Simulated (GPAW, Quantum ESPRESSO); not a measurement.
# S K-edge XANES of TiS2 (P-3m1)

Aim: the S K edge of TiS2 (P-3m1) by two routes, a Lanczos recursion (XSpectra) and a sum over empty bands (GPAW), to see which features are robust.

Program: Quantum ESPRESSO 7.5. Level of theory: core-hole supercells, plane-wave PAW LDA (first program; GPAW 26.7.0 follows as the second). Results are calculated unless marked as measured.

This is a report of a sequence of runs, with most program output left out.

The database entry behind the starting cell is an old determination (1949), so it need not match the best structure at ambient conditions.

### 1. Starting point

Symmetry: P-3m1, No. 164, trigonal system. Conventional cell: a = 3.412 Å, b = 3.412 Å, c = 5.695 Å, α = 90.00°, β = 90.00°, γ = 120.00°. Nearest to Ti lie 6 S at 2.43 Å. S has 3 Ti at 2.43 Å nearest. Farther neighbours and most contacts between anions are not listed.

Structure file:

```cif
data_structure
_symmetry_space_group_name_H-M 'P 1'
_symmetry_Int_Tables_number 1
_cell_length_a 3.4120
_cell_length_b 3.4120
_cell_length_c 5.6950
_cell_angle_alpha 90.000
_cell_angle_beta 90.000
_cell_angle_gamma 120.000
_cell_volume 57.42
loop_
_atom_site_label
_atom_site_type_symbol
_atom_site_fract_x
_atom_site_fract_y
_atom_site_fract_z
_atom_site_occupancy
Ti1 Ti 0.00000 0.00000 0.00000 1
S2 S 0.66667 0.33333 0.75000 1
S3 S 0.33333 0.66667 0.25000 1
```

### 2. The field without a hole (Quantum ESPRESSO)

The ground state comes first: it tells whether the system has a gap, which decides how the excited electron is treated.

File scf.in:

```
&control
   calculation='scf', prefix='x', pseudo_dir='../pp', outdir='tmp', tprnfor=.true.
/
&system
   ibrav=0, nat=3, ntyp=3, nbnd=16
   ecutwfc=52, ecutrho=560
   occupations='smearing', smearing='mv', degauss=0.015
/
&electrons
   conv_thr=3.0e-08, electron_maxstep=120
   mixing_beta=0.5
/
ATOMIC_SPECIES
Ti 1.0 Ti.lda-spn-kjpaw.UPF
S3 1.0 S.lda-nl-kjpaw.UPF
S 1.0 S.lda-nl-kjpaw.UPF
CELL_PARAMETERS angstrom
  3.41200000 0.00000000 0.00000000
  -1.70600000 2.95487868 0.00000000
  0.00000000 0.00000000 5.69500000
ATOMIC_POSITIONS crystal
Ti   0.00000000 0.00000000 0.00000000
S3   0.66666667 0.33333333 0.75000000
S    0.33333333 0.66666667 0.25000000
K_POINTS automatic
9 9 5 0 0 0
```

File Ti.lda-spn-kjpaw.ld1.in:

```
&input
   title='Ti', zed=22., rel=1, iswitch=3, dft='PZ',
   config='[Ar] 4s2 4p0 3d2'
/
&inputp
   file_pseudopw='Ti.lda-spn-kjpaw.UPF', author='',
   lpaw=.true.,
   pseudotype=3,
   lloc=-1,
   rcloc=1.6,
   which_augfun='PSQ',
   rmatch_augfun_nc=.true.,
   nlcc=.true.,
   new_core_ps=.true.,
   rcore=0.8,
   tm=.true.,
   lgipaw_reconstruction=.true., use_paw_as_gipaw=.true.
/
6
3S  1  0  2.00  0.00  0.85  1.30  0.0
4S  2  0  2.00  0.00  0.85  1.30  0.0
3P  2  1  6.00  0.00  0.80  1.60  0.0
4P  3  1  0.00  4.00  0.80  1.60  0.0
3D  3  2  2.00  0.00  0.80  1.50  0.0
3D  3  2  0.00  0.05  0.80  1.50  0.0
```

File S.lda-nl-kjpaw.ld1.in:

```
&input
   title='S', zed=16., rel=1, iswitch=3, dft='PZ',
   config='[Ne] 3s2 3p4 3d-1'
/
&inputp
   file_pseudopw='S.lda-nl-kjpaw.UPF', author='',
   lpaw=.true.,
   pseudotype=3,
   lloc=2,
   which_augfun='PSQ',
   rmatch_augfun_nc=.true.,
   nlcc=.true.,
   new_core_ps=.true.,
   rcore=1.5,
   tm=.true.,
   lgipaw_reconstruction=.true., use_paw_as_gipaw=.true.
/
5
3S  1  0  2.00  0.00  1.50  1.70  0.0
3S  1  0  0.00  6.00  1.50  1.70  0.0
3P  2  1  4.00  0.00  1.50  1.70  0.0
3P  2  1  0.00  3.00  1.50  1.70  0.0
3D  3  2  0.00  1.50  1.60  1.60  0.0
```

Command:

```
$ OMP_NUM_THREADS=1 mpirun --oversubscribe --bind-to none -np 4 pw.x -nk 4 -in scf.in > scf.out
```

It took 9.3 s on 4 MPI ranks of Arm Neoverse V2, shared host; peak memory 0.17 GiB.

Absorbing atoms carry a label of their own (element plus a letter or digit), as the spectrum program needs them as separate species.

The mesh shows no gap, so the system is treated as a metal and the core electron is put at the Fermi level (neutral cell).

### 3. Spectrum without a core hole, S atom 2 (Quantum ESPRESSO)

Without a hole the spectrum is the empty density of states of the right symmetry on the absorber, weighted by matrix elements. It needs only the small cell and serves as the baseline.

The absorber has 3 Ti at 2.43 Å (pyramidal, site symmetry 3m).

File xspectra.in:

```
&input_xspectra
   calculation='xanes_dipole', edge='K'
   prefix='x', outdir='tmp', xiabs=2, xe0=7.5642
   xonly_plot=.false., x_save_file='xanes.sav'
   xniter=3000, xcheck_conv=20, xerror=0.005
   xcoordcrys=.false., xepsilon(1)=1, xepsilon(2)=0, xepsilon(3)=0
/
&plot
   xnepoint=413, xemin=-10, xemax=45, terminator=.true., cut_occ_states=.true.
   xgamma=0.4
/
&pseudos
   filecore='../S.wfc'
/
&cut_occ
   cut_desmooth=0.1, cut_stepl=0.05, cut_stepu=0.05, cut_ierror=1e-5
/
10 10 5 0 0 0
```

Command:

```
$ OMP_NUM_THREADS=1 mpirun --oversubscribe --bind-to none -np 4 xspectra.x -nk 4 -in xspectra.in > xspectra.out
```

The job ended after 1.9 min (4 MPI ranks; peak memory 0.14 GiB; 7.5 min of CPU time).

The S K spectrum, S atom 2, no core hole (energy from the energy zero of the input (xe0, at the border of filled and empty states); intensity scaled to a mean of 1 over the first 20 eV; the points at xe0, where the cut of filled states can leave a spike, are interpolated; polarised curves are means over the symmetry-equivalent atoms):

```
E (eV)  isotropic  ε ⊥ c  ε ∥ c
 -2.00       0.07   0.07   0.07
 -1.25       0.10   0.10   0.11
 -0.50       0.21   0.20   0.24
  0.25       0.66   0.58   0.81
  1.00       1.11   1.16   1.00
  1.75       1.32   1.36   1.23
  2.50       0.90   0.99   0.72
  3.25       2.01   2.30   1.42
  4.00       1.30   1.15   1.60
  4.75       0.39   0.36   0.47
  5.50       0.25   0.23   0.28
  6.25       0.32   0.29   0.38
  7.00       0.57   0.52   0.66
  7.75       0.82   0.79   0.89
  8.50       1.05   1.05   1.06
  9.25       1.31   1.31   1.32
 10.00       1.35   1.33   1.39
 10.75       1.43   1.49   1.32
 11.50       1.60   1.59   1.64
 12.25       1.36   1.37   1.34
 13.00       1.15   1.19   1.07
 13.75       0.91   0.96   0.82
 14.50       0.88   0.93   0.77
 15.25       0.77   0.80   0.69
 16.00       0.77   0.74   0.83
 16.75       0.88   0.90   0.84
 17.50       1.00   1.01   0.98
 18.25       1.00   0.98   1.05
 19.00       0.90   0.82   1.07
 19.75       0.98   0.94   1.05
 20.50       1.15   1.12   1.19
 21.25       1.28   1.28   1.29
 22.00       1.20   1.26   1.08
 22.75       1.22   1.29   1.07
 23.50       1.09   1.12   1.04
 24.25       0.76   0.76   0.78
 25.00       0.83   0.78   0.94
 25.75       0.76   0.75   0.78
 26.50       0.73   0.76   0.67
 27.25       0.79   0.81   0.73
 28.00       0.85   0.87   0.81
 28.75       0.82   0.87   0.73
 29.50       0.70   0.72   0.65
 30.25       0.69   0.70   0.67
 31.00       0.72   0.72   0.71
 31.75       0.79   0.74   0.88
```

Main maxima below 24 eV (height): 1.5 eV (1.40), 3.3 eV (2.07), 9.6 eV (1.39), 11.6 eV (1.64), 21.5 eV (1.30) and 23.0 eV (1.25). A K edge sees empty p states; the first features are S p mixed into the empty d states of the Ti neighbours, and the broad ones above probably into the cations' higher empty bands.

### 4. Another broadening

The final state's lifetime shortens with energy, so measured features broaden above the edge; the saved Lanczos coefficients are redrawn with a width that grows.

File xspectra_plot.in:

```
&input_xspectra
   calculation='xanes_dipole', edge='K'
   prefix='x', outdir='tmp', xiabs=2, xe0=7.5642
   xonly_plot=.true., x_save_file='xanes.sav'
   xniter=3000, xcheck_conv=20, xerror=0.005
   xcoordcrys=.false., xepsilon(1)=1, xepsilon(2)=0, xepsilon(3)=0
/
&plot
   xnepoint=413, xemin=-10, xemax=45, terminator=.true., cut_occ_states=.true.
   gamma_mode='variable', gamma_energy(1)=4, gamma_energy(2)=25, gamma_value(1)=0.3, gamma_value(2)=2.5
/
&pseudos
   filecore='../S.wfc'
/
&cut_occ
   cut_desmooth=0.1, cut_stepl=0.05, cut_stepu=0.05, cut_ierror=1e-5
/
10 10 5 0 0 0
```

Command:

```
$ OMP_NUM_THREADS=1 xspectra.x -in xspectra_plot.in > xspectra_plot.out
```

Run time: 11 s. Hardware: 1 MPI rank; peak memory 0.06 GiB.

With a Lorentzian half width 0.3 eV up to 4 eV, rising linearly to 2.5 eV at 25 eV, the maxima are 1.5 eV (1.55), 3.3 eV (2.35), 11.2 eV (1.34) and 21.2 eV (1.04).

### 5. Reference energy of the supercell (Quantum ESPRESSO)

The photon energy needs a difference of total energies, so the cell and mesh of the coming hole run are first run without a hole.

File scf.in:

```
&control
   calculation='scf', prefix='x', pseudo_dir='../pp', outdir='tmp', tprnfor=.true.
/
&system
   ibrav=0, nat=9, ntyp=2, nbnd=44
   ecutwfc=52, ecutrho=560
   occupations='smearing', smearing='mv', degauss=0.015
/
&electrons
   conv_thr=9.0e-08, electron_maxstep=120
   mixing_beta=0.5
/
ATOMIC_SPECIES
Ti 1.0 Ti.lda-spn-kjpaw.UPF
S 1.0 S.lda-nl-kjpaw.UPF
CELL_PARAMETERS angstrom
  0.00000000 -5.90975736 0.00000000
  5.11800000 -2.95487868 0.00000000
  -1.70600000 2.95487868 5.69500000
ATOMIC_POSITIONS crystal
Ti   0.00000000 0.00000000 0.00000000
Ti   0.33333333 0.33333333 0.00000000
Ti   0.66666667 0.66666667 0.00000000
S    0.91666667 0.58333333 0.75000000
S    0.25000000 0.91666667 0.75000000
S    0.58333333 0.25000000 0.75000000
S    0.75000000 0.08333333 0.25000000
S    0.08333333 0.41666667 0.25000000
S    0.41666667 0.75000000 0.25000000
K_POINTS automatic
5 5 5 0 0 0
```

Command:

```
$ OMP_NUM_THREADS=1 mpirun --oversubscribe --bind-to none -np 4 pw.x -nk 4 -in scf.in > scf.out
```

The job ended after 54 s (4 MPI ranks; peak memory 0.41 GiB; 3.6 min of CPU time).

Reference energy: -134545.112 eV with the cores included.

### 6. The atom with a core hole (Quantum ESPRESSO)

The final state has one core electron fewer, so a PAW data set is made for an atom with that hole.

File S.lda-nl-kjpaw-1sch.ld1.in:

```
&input
   title='S', zed=16., rel=1, iswitch=3, dft='PZ',
   config='1s1 2s2 2p6 3s2 3p5 3d-1'
/
&inputp
   file_pseudopw='S.lda-nl-kjpaw-1sch.UPF', author='',
   lpaw=.true.,
   pseudotype=3,
   lloc=2,
   which_augfun='PSQ',
   rmatch_augfun_nc=.true.,
   nlcc=.true.,
   new_core_ps=.true.,
   rcore=1.5,
   tm=.true.,
   zval=7,
   lgipaw_reconstruction=.true., use_paw_as_gipaw=.true.
/
5
3S  1  0  2.00  0.00  1.50  1.70  0.0
3S  1  0  0.00  6.00  1.50  1.70  0.0
3P  2  1  5.00  0.00  1.50  1.70  0.0
3P  2  1  0.00  3.00  1.50  1.70  0.0
3D  3  2  0.00  1.50  1.60  1.60  0.0
```

Command:

```
$ ld1.x < S.lda-nl-kjpaw-1sch.ld1.in > S.lda-nl-kjpaw-1sch.ld1.out
```

It took 0.66 s on 1 MPI rank; peak memory 0.12 GiB.

Removing the core electron and adding it to the valence shell costs the free atom 2471.4 eV.

### 7. Supercell with XCH, S atom 2 (Quantum ESPRESSO)

The holes are 5.9 Å apart. The excited electron is kept in the cell, where it fills the lowest empty states and screens the hole.

scf.in, as its differences from that of step 5:

```diff
@@ -4,3 +4,3 @@
 &system
-   ibrav=0, nat=9, ntyp=2, nbnd=44
+   ibrav=0, nat=9, ntyp=3, nbnd=45
    ecutwfc=52, ecutrho=560
@@ -14,2 +14,3 @@
 Ti 1.0 Ti.lda-spn-kjpaw.UPF
+S0 1.0 S.lda-nl-kjpaw-1sch.UPF
 S 1.0 S.lda-nl-kjpaw.UPF
@@ -23,3 +24,3 @@
 Ti   0.66666667 0.66666667 0.00000000
-S    0.91666667 0.58333333 0.75000000
+S0   0.91666667 0.58333333 0.75000000
 S    0.25000000 0.91666667 0.75000000
```

Command:

```
$ OMP_NUM_THREADS=1 mpirun --oversubscribe --bind-to none -np 4 pw.x -nk 4 -in scf.in > scf.out
```

Run time: 80 s. Hardware: 4 MPI ranks; peak memory 0.41 GiB; 5.3 min of CPU time.

Energy with the hole: -132071.896 eV, cores included.

### 8. Spectrum with XCH, S atom 2 (Quantum ESPRESSO)

The Lanczos recursion gives the spectrum without computing empty bands; each polarisation needs a run of its own on the full k mesh. xe0 is set between filled and empty states, and states below it are cut, here at the Fermi level, which holds the excited electron. The file of filecore holds the core orbital, taken from the hole-free data set.

xspectra.in, as its differences from that of step 3:

```diff
@@ -2,3 +2,3 @@
    calculation='xanes_dipole', edge='K'
-   prefix='x', outdir='tmp', xiabs=2, xe0=7.5642
+   prefix='x', outdir='tmp', xiabs=2, xe0=7.9204
    xonly_plot=.false., x_save_file='xanes.sav'
@@ -17,2 +17,2 @@
 /
-10 10 5 0 0 0
+6 6 6 0 0 0
```

xspectra_1.in, as its differences from xspectra.in of step 8:

```diff
@@ -5,3 +5,3 @@
    xniter=3000, xcheck_conv=20, xerror=0.005
-   xcoordcrys=.false., xepsilon(1)=1, xepsilon(2)=0, xepsilon(3)=0
+   xcoordcrys=.false., xepsilon(1)=0, xepsilon(2)=0, xepsilon(3)=1
 /
```

Command:

```
$ OMP_NUM_THREADS=1 mpirun --oversubscribe --bind-to none -np 4 xspectra.x -nk 4 -in xspectra.in > xspectra.out
```

It took 6.9 min on 4 MPI ranks; peak memory 0.32 GiB; 27 min of CPU time.

The S K spectrum, S atom 2, excited-electron core hole (neutral cell) (energy from the energy zero of the input (xe0, at the border of filled and empty states); intensity scaled to a mean of 1 over the first 20 eV; the points at xe0, where the cut of filled states can leave a spike, are interpolated; polarised curves are means over the symmetry-equivalent atoms):

```
E (eV)  isotropic  ε ⊥ c  ε ∥ c
  -2.0       0.06   0.06   0.06
  -1.0       0.12   0.12   0.11
   0.0       0.49   0.52   0.44
   1.0       1.10   1.21   0.88
   2.0       0.80   0.84   0.72
   3.0       1.58   1.64   1.45
   4.0       0.45   0.38   0.57
   5.0       0.23   0.22   0.27
   6.0       0.45   0.40   0.55
   7.0       0.93   0.88   1.01
   8.0       1.32   1.35   1.25
   9.0       1.54   1.56   1.51
  10.0       1.59   1.70   1.38
  11.0       1.53   1.53   1.54
  12.0       1.10   1.10   1.12
  13.0       0.93   0.96   0.85
  14.0       0.78   0.83   0.68
  15.0       0.78   0.77   0.80
  16.0       0.92   0.92   0.90
  17.0       1.04   1.03   1.07
  18.0       0.95   0.87   1.09
  19.0       1.07   1.01   1.17
  20.0       1.27   1.27   1.27
  21.0       1.28   1.31   1.22
  22.0       1.22   1.30   1.08
  23.0       1.01   1.05   0.92
  24.0       0.73   0.66   0.87
  25.0       0.78   0.75   0.84
  26.0       0.79   0.84   0.69
  27.0       0.84   0.88   0.78
  28.0       0.85   0.87   0.80
  29.0       0.81   0.85   0.73
  30.0       0.80   0.78   0.85
  31.0       0.86   0.80   0.98
  32.0       1.04   0.94   1.24
```

Main maxima below 24 eV (height): 1.1 eV (1.12), 2.8 eV (1.74), 9.8 eV (1.63), 11.0 eV (1.53), 20.8 eV (1.29) and 22.0 eV (1.23). 

The total-energy difference is 2473.22 eV. One term is added: -16.82 eV, since the hole is spin-paired here and a spin-polarised one costs that much less in the free atom (computed apart). The photon energy is then 2456.39 eV. The functional leaves an error in such absolute values: in the free atom LDA prices this hole 9.1 eV below PBE (computed apart), and PBE is itself good to a few eV.

### 9. Another broadening

xspectra_plot.in, as its differences from that of step 4:

```diff
@@ -2,3 +2,3 @@
    calculation='xanes_dipole', edge='K'
-   prefix='x', outdir='tmp', xiabs=2, xe0=7.5642
+   prefix='x', outdir='tmp', xiabs=2, xe0=7.9204
    xonly_plot=.true., x_save_file='xanes.sav'
@@ -17,2 +17,2 @@
 /
-10 10 5 0 0 0
+6 6 6 0 0 0
```

Command:

```
$ OMP_NUM_THREADS=1 xspectra.x -in xspectra_plot.in > xspectra_plot.out
```

Wall time 6.3 s (1 MPI rank); peak memory 0.05 GiB.

With a Lorentzian half width 0.3 eV up to 4 eV, rising linearly to 2.5 eV at 25 eV, the maxima are 1.1 eV (1.24), 2.8 eV (2.06), 9.6 eV (1.45) and 20.3 eV (1.08).

### 10. The field without a hole (GPAW)

The second program starts from its own ground state, on the same cell and functional.

File scf.py:

```python
import numpy as np
from ase import Atoms
from ase.parallel import parprint, paropen
from gpaw import GPAW, PW, FermiDirac, Mixer, MixerDif, setup_paths
from gpaw.test import gen
setup_paths.insert(0, '.')
gen('S', name='nch1s', xcname='LDA', corehole=(1, 0, 0), write_xml=True)
from gpaw.mpi import world
world.barrier()

atoms = Atoms('TiS2',
    cell=[[3.412, 0, 0],
     [-1.706, 2.95487868, 0],
     [0, 0, 5.695]],
    scaled_positions=[[0, 0, 0],
     [0.66666667, 0.33333333, 0.75],
     [0.33333333, 0.66666667, 0.25]],
    pbc=True)
atoms.calc = calc = GPAW(legacy_gpaw=True, mode=PW(500, force_complex_dtype=True), xc='LDA', setups={1: 'nch1s'},
    kpts={'size': (8, 8, 5), 'gamma': True}, occupations=FermiDirac(0.05),
    charge=0, mixer=Mixer(0.1, 5, 50), maxiter=150,
    convergence={'density': 0.0001, 'eigenstates': 1e-6}, txt='scf.txt')
energy = atoms.get_potential_energy() + calc.get_reference_energy()
ef = calc.get_fermi_level()
out = dict(energy=energy, fermi=ef, forces=atoms.get_forces().tolist())
parprint(f'all-electron energy {energy:.4f} eV, Fermi level {ef:.4f} eV')
ev = np.array([[calc.get_eigenvalues(k, s) for k in range(len(calc.get_ibz_k_points()))] for s in range(calc.get_number_of_spins())])
out['homo'], out['lumo'], out['counts'] = ev[ev < ef].max(), ev[ev > ef].min(), sorted(set((ev < ef).sum((0, 2)).tolist()))
out['filled'] = (ev[:, 0] < ef).sum(1).tolist()
import json
with paropen('out.json', 'w') as f:
    json.dump(out, f)
```

Command:

```
$ OMP_NUM_THREADS=1 mpirun -n 4 gpaw python scf.py
```

The mesh shows no gap, so the system is treated as a metal and the core electron is put at the Fermi level (neutral cell).

(Continued in part 2 of 2.)

[Logs are printed without paths, hosts, clocks, repeated set-up lines and the standing remarks that a program may print on its own settings, such as how far it seeks lower states.]

[Hosts, paths, dates, database ids (printed as entryN), source tags and the programs' standing remarks are cut or masked in the printed files.]

[Lists of maxima count a maximum above −3 eV only where it reaches 4 % of the highest in the window and stands out from its surroundings by 2 % of it (1.5 % where it reaches 55 %); shoulders and weaker maxima are passed over, and of the rest the first, up to two pre-edge ones and the few strongest are named.]
